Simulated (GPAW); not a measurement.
```
! title: How SiC (Moissanite) absorbs and reflects light
! method: DFT, LDA, plane-wave PAW (GPAW data sets), scalar-relativistic, RPA, optical limit (and 2 further levels or steps)
! program: GPAW 26.7.0
! settings of one run: response mesh 12×12×6, line width 0.15 eV, local field cutoff 50 eV, cutoff 500 eV, RPA kernel
! cost: 3 runs, 97 s in all on 1 thread of Arm Neoverse V2, shared host (the runs of this entry)
! notes: Excitons and phonon-assisted transitions are missing; LDA gaps are as a rule too small, which pulls the onset down and ε∞ up. Distinct maxima of Im ε, read by a parabola through the highest points, lie at 6.18 eV (16) and 7.22 eV (15) for E ∥ x.
! electronic dielectric constant ε∞, mean over x, y and z (by symmetry where fewer were run) (RPA): 6.91
! main peak of Im epsilon, first axis: 6.18 eV
CELL_PARAMETERS angstrom
3.07600 0.00000 0.00000
-1.53800 2.66389 0.00000
0.00000 0.00000 5.04800
ATOMIC_POSITIONS crystal
Si 0.66667 0.33333 0.50000
Si 0.33333 0.66667 0.00000
C 0.66667 0.33333 0.88500
C 0.33333 0.66667 0.38500
```

[Machine, clock and banner lines and Python warnings are left out of the logs.]

[Logs are printed without paths, hosts, clocks, repeated set-up lines and the standing remarks that a program may print on its own settings, such as how far it seeks lower states.]

[Hosts, paths, dates, database ids (printed as entryN), source tags and the programs' standing remarks are cut or masked in the printed files.]
